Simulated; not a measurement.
**How Ge (Germanium, Fd-3m) expands on warming**

Wanted: α(T), C_P(T) and B(T) of Germanium in the quasi-harmonic approximation.

Measurements to reproduce:
- volume expansion coefficient 16.2 1e-6/K, heat capacity C_P per formula unit 23.3 J/mol/K and bulk modulus 78 GPa near room temperature (given in “High-Throughput Prediction of Finite-Temperature Properties using the Quasi-Harmonic Approximation”, 2016, arXiv:1603.06924)

Program: an electronic-structure code. Level of theory: DFT LDA, scalar-relativistic, plane waves, PAW, in the first sound run; inputs show where later runs differ. Results are calculated unless marked as measured.

This is a report of a sequence of runs, with most program output left out.

## Step 1: Starting point

Symmetry: Fd-3m, No. 227, cubic system. Conventional cell: a = 5.658 Å, b = 5.658 Å, c = 5.658 Å, α = 90.00°, β = 90.00°, γ = 90.00°. Ge has 4 Ge at 2.45 Å nearest.

## Step 2: A first coarse run

Before spending time, one coarse run tells the gap and the pressure of the starting cell.

File input.yaml:

```yaml
crystal:
  lattice:
    - [0.0, 2.82891, 2.82891]
    - [2.82891, 0.0, 2.82891]
    - [2.82891, 2.82891, 0.0]
  atoms:
    - { symbol: Ge, position: [0.0, 0.0, 0.0] }
    - { symbol: Ge, position: [0.25, 0.25, 0.25] }
kpoints:
  mp_grid: { grid: [6, 6, 6] }
hamiltonian:
  xc: lda
scf:
  occupations: { method: gaussian, width: 0.1 }
  lower_state_search: "off"
output:
  forces: true
  stress: true
  eigenvalues: true
```

Started as:

```
dft run input.yaml --threads 8 --pin off --max-ram 16384MiB --backend cpu --events-out ev --progress --plain --runs-dir out
```

Wall time 0.83 s (8 threads of Arm Neoverse V1, shared host); peak memory 0.3 GiB; 1.6 s of CPU time.

This step gave:

```yaml
pressure: -1.153 GPa
volume_per_atom: 22.64 Å³/atom
gap_on_the_k_mesh: 0 eV
```

The start is under -1.2 GPa at this level and looks like a metal on this mesh.

## Step 3: Relaxation

Phonons are second derivatives about a minimum, so cell and atoms are relaxed first, inside the symmetry of the start.

input.yaml, the sections that differ from step 2:

```yaml
kpoints:
  mp_grid: { grid: [14, 14, 14] }
output:
  forces: true
  stress: true
  eigenvalues: true
  write_density: true
  write_potential: true
  elf: true
  volumetric_format: npy
relax:
  adjacent_minimum: "off"
  f_tol: 0.005
  max_steps: 80
  cell: { stress_tol: 0.05 }
# crystal, hamiltonian, scf: as in step 2
```

Elapsed: 2.8 s, on 8 threads; peak memory 0.43 GiB.

Relaxation path:

```csv
step,energy less that of the first step (eV),largest force component (eV/Å),pressure (GPa),volume (Å³)
1,0.0000,0.0000,-1.30,45.28
2,-0.0035,0.0000,-0.26,44.59
3,-0.0037,0.0000,0.01,44.42
4*,-0.0035,0.0000,0.01,44.42
```

Relaxation steps marked * repeat the geometry before them on a plane-wave basis chosen anew for their cell, so energy and pressure can jump there.

Forces are held to the 48 operations that the run works with; a distortion that breaks them can't arise in this run.

```csv
"conventional cell, symmetrised",before,after,change
a (Å),5.658,5.622,-0.6 %
b (Å),5.658,5.622,-0.6 %
c (Å),5.658,5.622,-0.6 %
volume (Å³/atom),22.64,22.21,-1.9 %
```

Final coordinates:

```xyz
2
Lattice="0.0000 2.8109 2.8109 2.8109 0.0000 2.8109 2.8109 2.8109 0.0000" Properties=species:S:1:pos:R:3 pbc="T T T"
Ge    0.0000    0.0000    0.0000
Ge    1.4055    1.4055    1.4055
```

Numbers from this step:

```
pressure        : 0.01026 GPa
volume per atom : 22.21 Å³/atom
```

ELF in the ac plane of a cell with a along [110], b along [-110] and c along [001] of the cube at fractional y = 0.000, with atoms of Ge within 0.2 Å of it. It is the smooth field of the valence electrons, not physical close to the nuclei.

Ten even steps from '0' (0.02) to '9' (0.69), each cell a mean:
```
0024566531000245665310
0145544542001455445420
2355311454223553114542
5775100367657751003676
6897311589668973115896
4699645897446996458974
0269867984102698679841
1157645763011576457630
1355312454213553124542
5553100245555531002455
6531000124565310001245
3210000012332100000123
1000000000010000000000
0000111000000001110000
0001343210000013432100
```
Columns run along a (8.0 Å), rows up along c (5.6 Å), edges of the conventional cell, whose origin can differ from the input's. Atoms in or near the plane, at fractional coordinates: Ge at (0.00, 0.50), Ge at (0.50, 0.50), Ge at (0.25, 0.75), Ge at (0.75, 0.75).

Valence density in the ac plane of a cell with a along [110], b along [-110] and c along [001] of the cube at fractional y = 0.000, with atoms of Ge within 0.2 Å of it. It is the smooth field of the valence electrons, not physical close to the nuclei.

Values in e/Å³, 8 rows by 16 columns, each cell a mean:
```
 0  0  0  0  1  0  0  0  0  0  0  0  1  0  0  0
 0  0  1 11 19  1  0  0  0  0  1 11 19  1  0  0
 1  0  1  6 11  1  0  0  1  0  1  6 11  1  0  0
19  2  0  0  0  0  1 11 19  2  0  0  0  0  1 11
10  1  0  0  0  0  0  6 10  1  0  0  0  0  0  6
 0  0  0  0  0  0  0  0  0  0  0  0  0  0  0  0
 0  0  0  0  0  0  0  0  0  0  0  0  0  0  0  0
 0  0  0  0  0  0  0  0  0  0  0  0  0  0  0  0
```
Columns run along a (8.0 Å), rows up along c (5.6 Å), edges of the conventional cell, whose origin can differ from the input's. Atoms in or near the plane, at fractional coordinates: Ge at (0.00, 0.50), Ge at (0.50, 0.50), Ge at (0.25, 0.75), Ge at (0.75, 0.75).

Electrostatic potential energy in the ac plane of a cell with a along [110], b along [-110] and c along [001] of the cube at fractional y = 0.000, with atoms of Ge within 0.2 Å of it. With pseudopotentials it is smooth inside the atoms' cores, unlike the true potential.

Ten even steps from '_' (-33 eV) to '@' (12 eV), each cell a mean:
```
@@@@@@@@%%%%%%@@@@@@@@@@@@@@@@%%%%%%@@@@@@@@
@@@@@@%%++====**%%@@@@@@@@@@%%++====**%%@@@@
@@@@%%++::__..--##@@@@@@@@%%++::__..--##@@@@
@@@@%%==______::##@@@@@@@@%%==______::##@@@@
##%%%%++::__..--##%%####%%%%++::__..--##%%##
::==####++--==**##**--::==####++--==**##**--
__..++%%%%%%%%%%##--____..++%%%%%%%%%%##--__
__..==%%@@@@@@@@**::____..==%%@@@@@@@@**::__
..::**%%@@@@@@@@##==....::**%%@@@@@@@@##==..
++**%%@@@@@@@@@@@@##++++**%%@@@@@@@@@@@@##++
%%@@@@@@@@@@@@@@@@@@%%%%@@@@@@@@@@@@@@@@@@%%
@@@@@@@@@@@@@@@@@@@@@@@@@@@@@@@@@@@@@@@@@@@@
@@@@@@@@@@@@@@@@@@@@@@@@@@@@@@@@@@@@@@@@@@@@
@@@@@@@@@@@@@@@@@@@@@@@@@@@@@@@@@@@@@@@@@@@@
@@@@@@@@@@@@@@@@@@@@@@@@@@@@@@@@@@@@@@@@@@@@
```
Columns run along a (8.0 Å; values clipped at the 3rd and 97th percentile), rows up along c (5.6 Å), edges of the conventional cell, whose origin can differ from the input's. Atoms in or near the plane, at fractional coordinates: Ge at (0.00, 0.50), Ge at (0.50, 0.50), Ge at (0.25, 0.75), Ge at (0.75, 0.75).

The relaxation ends with a pressure of 0.01 GPa.

## Step 4: Tight relaxation

The thresholds are tightened for a last relaxation ahead of the phonons, and where mesh or smearing change with them the cell follows.

File input.yaml:

```yaml
crystal:
  lattice:
    - [0.0, 2.8109102542, 2.8109102542]
    - [2.8109102542, 0.0, 2.8109102542]
    - [2.8109102542, 2.8109102542, 0.0]
  atoms:
    - { symbol: Ge, position: [0.0, 0.0, 0.0] }
    - { symbol: Ge, position: [0.25, 0.25, 0.25] }
kpoints:
  mp_grid: { grid: [16, 16, 16] }
hamiltonian:
  xc: lda
scf:
  occupations: { method: methfessel_paxton, width: 0.2 }
  lower_state_search: "off"
output:
  forces: true
  stress: true
  eigenvalues: true
relax:
  adjacent_minimum: "off"
  f_tol: 0.001
  max_steps: 60
  cell: { stress_tol: 0.01 }
```

Elapsed: 2.9 s, on 8 threads; peak memory 0.44 GiB.

Little changed from the start: no atom moved by 0.005 Å and no cell edge by 0.1 %.

This step gave:

```
pressure : 0.002356 GPa
```

The residual pressure is 0.0024 GPa, small enough for phonons.

## Step 5: Phonons on strained cells, functional LDA, q-mesh 2×2×2

Thermal expansion follows from how the free energy of the vibrations (and of the electrons in a metal) changes with strain, so the program makes strained cells, their phonons and a fit in one run.

input.yaml, the sections that differ from step 4:

```yaml
crystal:
  lattice:
    - [0.0, 2.8110240943, 2.8110240943]
    - [2.8110240943, 0.0, 2.8110240943]
    - [2.8110240943, 2.8110240943, 0.0]
  atoms:
    - { symbol: Ge, position: [0.0, 0.0, 0.0] }
    - { symbol: Ge, position: [0.25, 0.25, 0.25] }
output:
  eigenvalues: true
phonons:
  method: dfpt
  qmesh: [2, 2, 2]
  temperatures: { t_max: 1200.0, t_step: 50 }
  thermal_expansion: {}
# kpoints, hamiltonian, scf: as in step 4
# relax: removed
```

Wall time 4.5 min (8 threads); peak memory 2.6 GiB.

This step gave:

| Quantity | Value |
| --- | --- |
| pressure | 0.002528 GPa |
| volume expansion coefficient at 298 K | 13.89 1e-6/K |
| C_P at 298 K | 23.05 J/mol-atom/K |
| entropy at 298 K | 32.54 J/mol-atom/K |
| isothermal bulk modulus at 298 K | 68.33 GPa |
| Grüneisen parameter at 298 K | 0.5552 |
| volume at 298 K | 22.34 Å³/atom |
| principal linear expansion coefficients at 298 K | 4.63, 4.63, 4.63 1e-6/K |

Strained cells of the study; zero-point energy where phonons were solved; the pressures are stresses at a fixed cutoff and can carry an offset from the finite basis. Expansion cells, by row:

```csv
cell,|a| (Å),|b| (Å),|c| (Å),V (Å³/atom),E - E_lowest (meV/atom),"pressure, compression positive (GPa)",gap (eV),zero-point energy (meV/atom)
1,3.975,3.975,3.975,22.21,0,-0.025,1.24e-14,-
2,4.007,4.007,4.007,22.75,2.762,-1.641,-,-
3,3.944,3.944,3.944,21.69,2.905,1.787,0.1793,-
4,3.976,3.976,3.976,22.22,0,-0.046,3.55e-15,35.19
5,3.996,3.996,3.996,22.55,1.132,-1.077,-,34.63
6,3.988,3.988,3.988,22.43,0.458,-0.703,1.07e-14,34.84
7,4.013,4.013,4.013,22.85,3.914,-1.931,1.07e-14,34.14
8,3.936,3.936,3.936,21.56,4.485,2.253,0.1977,-
9,3.956,3.956,3.956,21.89,1.085,1.06,0.1191,-
10,4.032,4.032,4.032,23.18,8.645,-2.781,-,-
```

Quasi-harmonic; a, b, c are the run's own cell vectors. Expansion, by row:

```csv
T (K),a (Å),b (Å),c (Å),alpha (deg),beta (deg),gamma (deg),cell volume (Å³/cell),alpha_a (1e-6/K),alpha_b (1e-6/K),alpha_c (1e-6/K),alpha_V (1e-6/K),C_P (J/mol-atom/K),C_V (J/mol-atom/K),S (J/mol-atom/K),B_T (GPa),B_S (GPa),Grueneisen,extrapolation,fit error (1e-6/K)
0,3.98,3.98,3.98,60,60,60,44.6,0,0,0,0,0,0,0,70.68,70.68,-,0,0
50,3.98,3.98,3.98,60,60,60,44.59,-1.29,-1.29,-1.29,-3.87,6.847,6.847,4.267,70.59,70.6,-0.536,0,0
100,3.98,3.98,3.98,60,60,60,44.59,0.74,0.74,0.74,2.23,14.09,14.09,11.33,70.29,70.29,0.15,0,0
150,3.981,3.981,3.981,60,60,60,44.6,2.57,2.57,2.57,7.71,18.6,18.59,18,69.86,69.89,0.389,0,0
200,3.981,3.981,3.981,60,60,60,44.62,3.61,3.61,3.61,10.84,20.97,20.95,23.71,69.36,69.44,0.482,0,0.01
250,3.982,3.982,3.982,60,60,60,44.65,4.24,4.24,4.24,12.71,22.29,22.25,28.54,68.85,68.96,0.529,0,0.01
298.1,3.983,3.983,3.983,60,60,60,44.68,4.63,4.63,4.63,13.89,23.05,23,32.54,68.33,68.49,0.555,0,0.01
300,3.983,3.983,3.983,60,60,60,44.68,4.64,4.64,4.64,13.93,23.07,23.02,32.68,68.31,68.47,0.556,0,0.01
350,3.984,3.984,3.984,60,60,60,44.71,4.93,4.93,4.93,14.8,23.58,23.51,36.28,67.77,67.97,0.574,0,0.02
400,3.985,3.985,3.985,60,60,60,44.74,5.16,5.16,5.16,15.47,23.93,23.84,39.45,67.22,67.47,0.588,0,0.02
450,3.986,3.986,3.986,60,60,60,44.78,5.34,5.34,5.34,16.03,24.18,24.07,42.28,66.67,66.96,0.598,0,0.02
500,3.987,3.987,3.987,60,60,60,44.81,5.5,5.5,5.5,16.5,24.37,24.25,44.84,66.12,66.45,0.607,0,0.02
550,3.988,3.988,3.988,60,60,60,44.85,5.64,5.64,5.64,16.93,24.52,24.38,47.17,65.56,65.93,0.615,0,0.02
600,3.989,3.989,3.989,60,60,60,44.89,5.78,5.78,5.78,17.33,24.64,24.48,49.31,64.99,65.41,0.622,0,0.02
650,3.99,3.99,3.99,60,60,60,44.93,5.9,5.9,5.9,17.7,24.74,24.56,51.29,64.43,64.89,0.628,0,0.02
700,3.992,3.992,3.992,60,60,60,44.97,6.02,6.02,6.02,18.05,24.82,24.63,53.12,63.86,64.37,0.634,0,0.02
750,3.993,3.993,3.993,60,60,60,45.01,6.13,6.13,6.13,18.4,24.9,24.68,54.84,63.29,63.85,0.639,0,0.02
800,3.994,3.994,3.994,60,60,60,45.05,6.25,6.25,6.25,18.74,24.97,24.73,56.45,62.71,63.32,0.645,0,0.02
850,3.995,3.995,3.995,60,60,60,45.1,6.36,6.36,6.36,19.08,25.04,24.78,57.96,62.13,62.79,0.65,0,0.01
900,3.997,3.997,3.997,60,60,60,45.14,6.47,6.47,6.47,19.42,25.1,24.82,59.4,61.55,62.26,0.654,0,0.01
950,3.998,3.998,3.998,60,60,60,45.18,6.58,6.58,6.58,19.75,25.16,24.86,60.76,60.97,61.72,0.659,0,0.02
1000,3.999,3.999,3.999,60,60,60,45.23,6.7,6.7,6.7,20.09,25.22,24.89,62.05,60.38,61.18,0.664,0,0.02
1050,4.001,4.001,4.001,60,60,60,45.27,6.81,6.81,6.81,20.44,25.28,24.92,63.28,59.79,60.64,0.668,0,0.04
1100,4.002,4.002,4.002,60,60,60,45.32,6.93,6.93,6.93,20.79,25.34,24.95,64.46,59.19,60.1,0.673,0,0.05
1150,4.003,4.003,4.003,60,60,60,45.37,7.05,7.05,7.05,21.14,25.4,24.98,65.58,58.59,59.56,0.677,0,0.07
1200,4.005,4.005,4.005,60,60,60,45.42,7.17,7.17,7.17,21.51,25.46,25.02,66.67,57.99,59.01,0.682,0,0.09
```

Expansion coefficient against temperature; values in 1e-6/K:

```csv
temperature (K),volume,principal 1
0,0,0
50,-3.87,-1.29
100,2.23,0.74
150,7.71,2.57
200,10.8,3.61
250,12.7,4.24
298,13.9,4.63
300,13.9,4.64
350,14.8,4.93
400,15.5,5.16
450,16.0,5.34
500,16.5,5.5
550,16.9,5.64
600,17.3,5.78
650,17.7,5.9
700,18.1,6.02
750,18.4,6.13
800,18.7,6.25
850,19.1,6.36
900,19.4,6.47
950,19.8,6.58
1000,20.1,6.7
1050,20.4,6.81
1100,20.8,6.93
1150,21.1,7.05
1200,21.5,7.17
```

At 298 K the volume expansion is 13.9 × 10⁻⁶/K and B_T is 68.3 GPa. The q-mesh is coarse, so this is a first estimate. The program raised the cutoff to 487.2 eV by itself: with no cutoff typed, the study takes about 1.16 times the default for its relaxations and scales it with the volume for the phonons.

(Part 1 of 2 ends here.)

[Logs are printed without paths, hosts, clocks, repeated set-up lines and the standing remarks that a program may print on its own settings, such as how far it seeks lower states.]

[Hosts, paths, dates, database ids (printed as entryN), source tags and the programs' standing remarks are cut or masked in the printed files.]

[A step with changed settings may run another functional than the one named; its input shows which.]
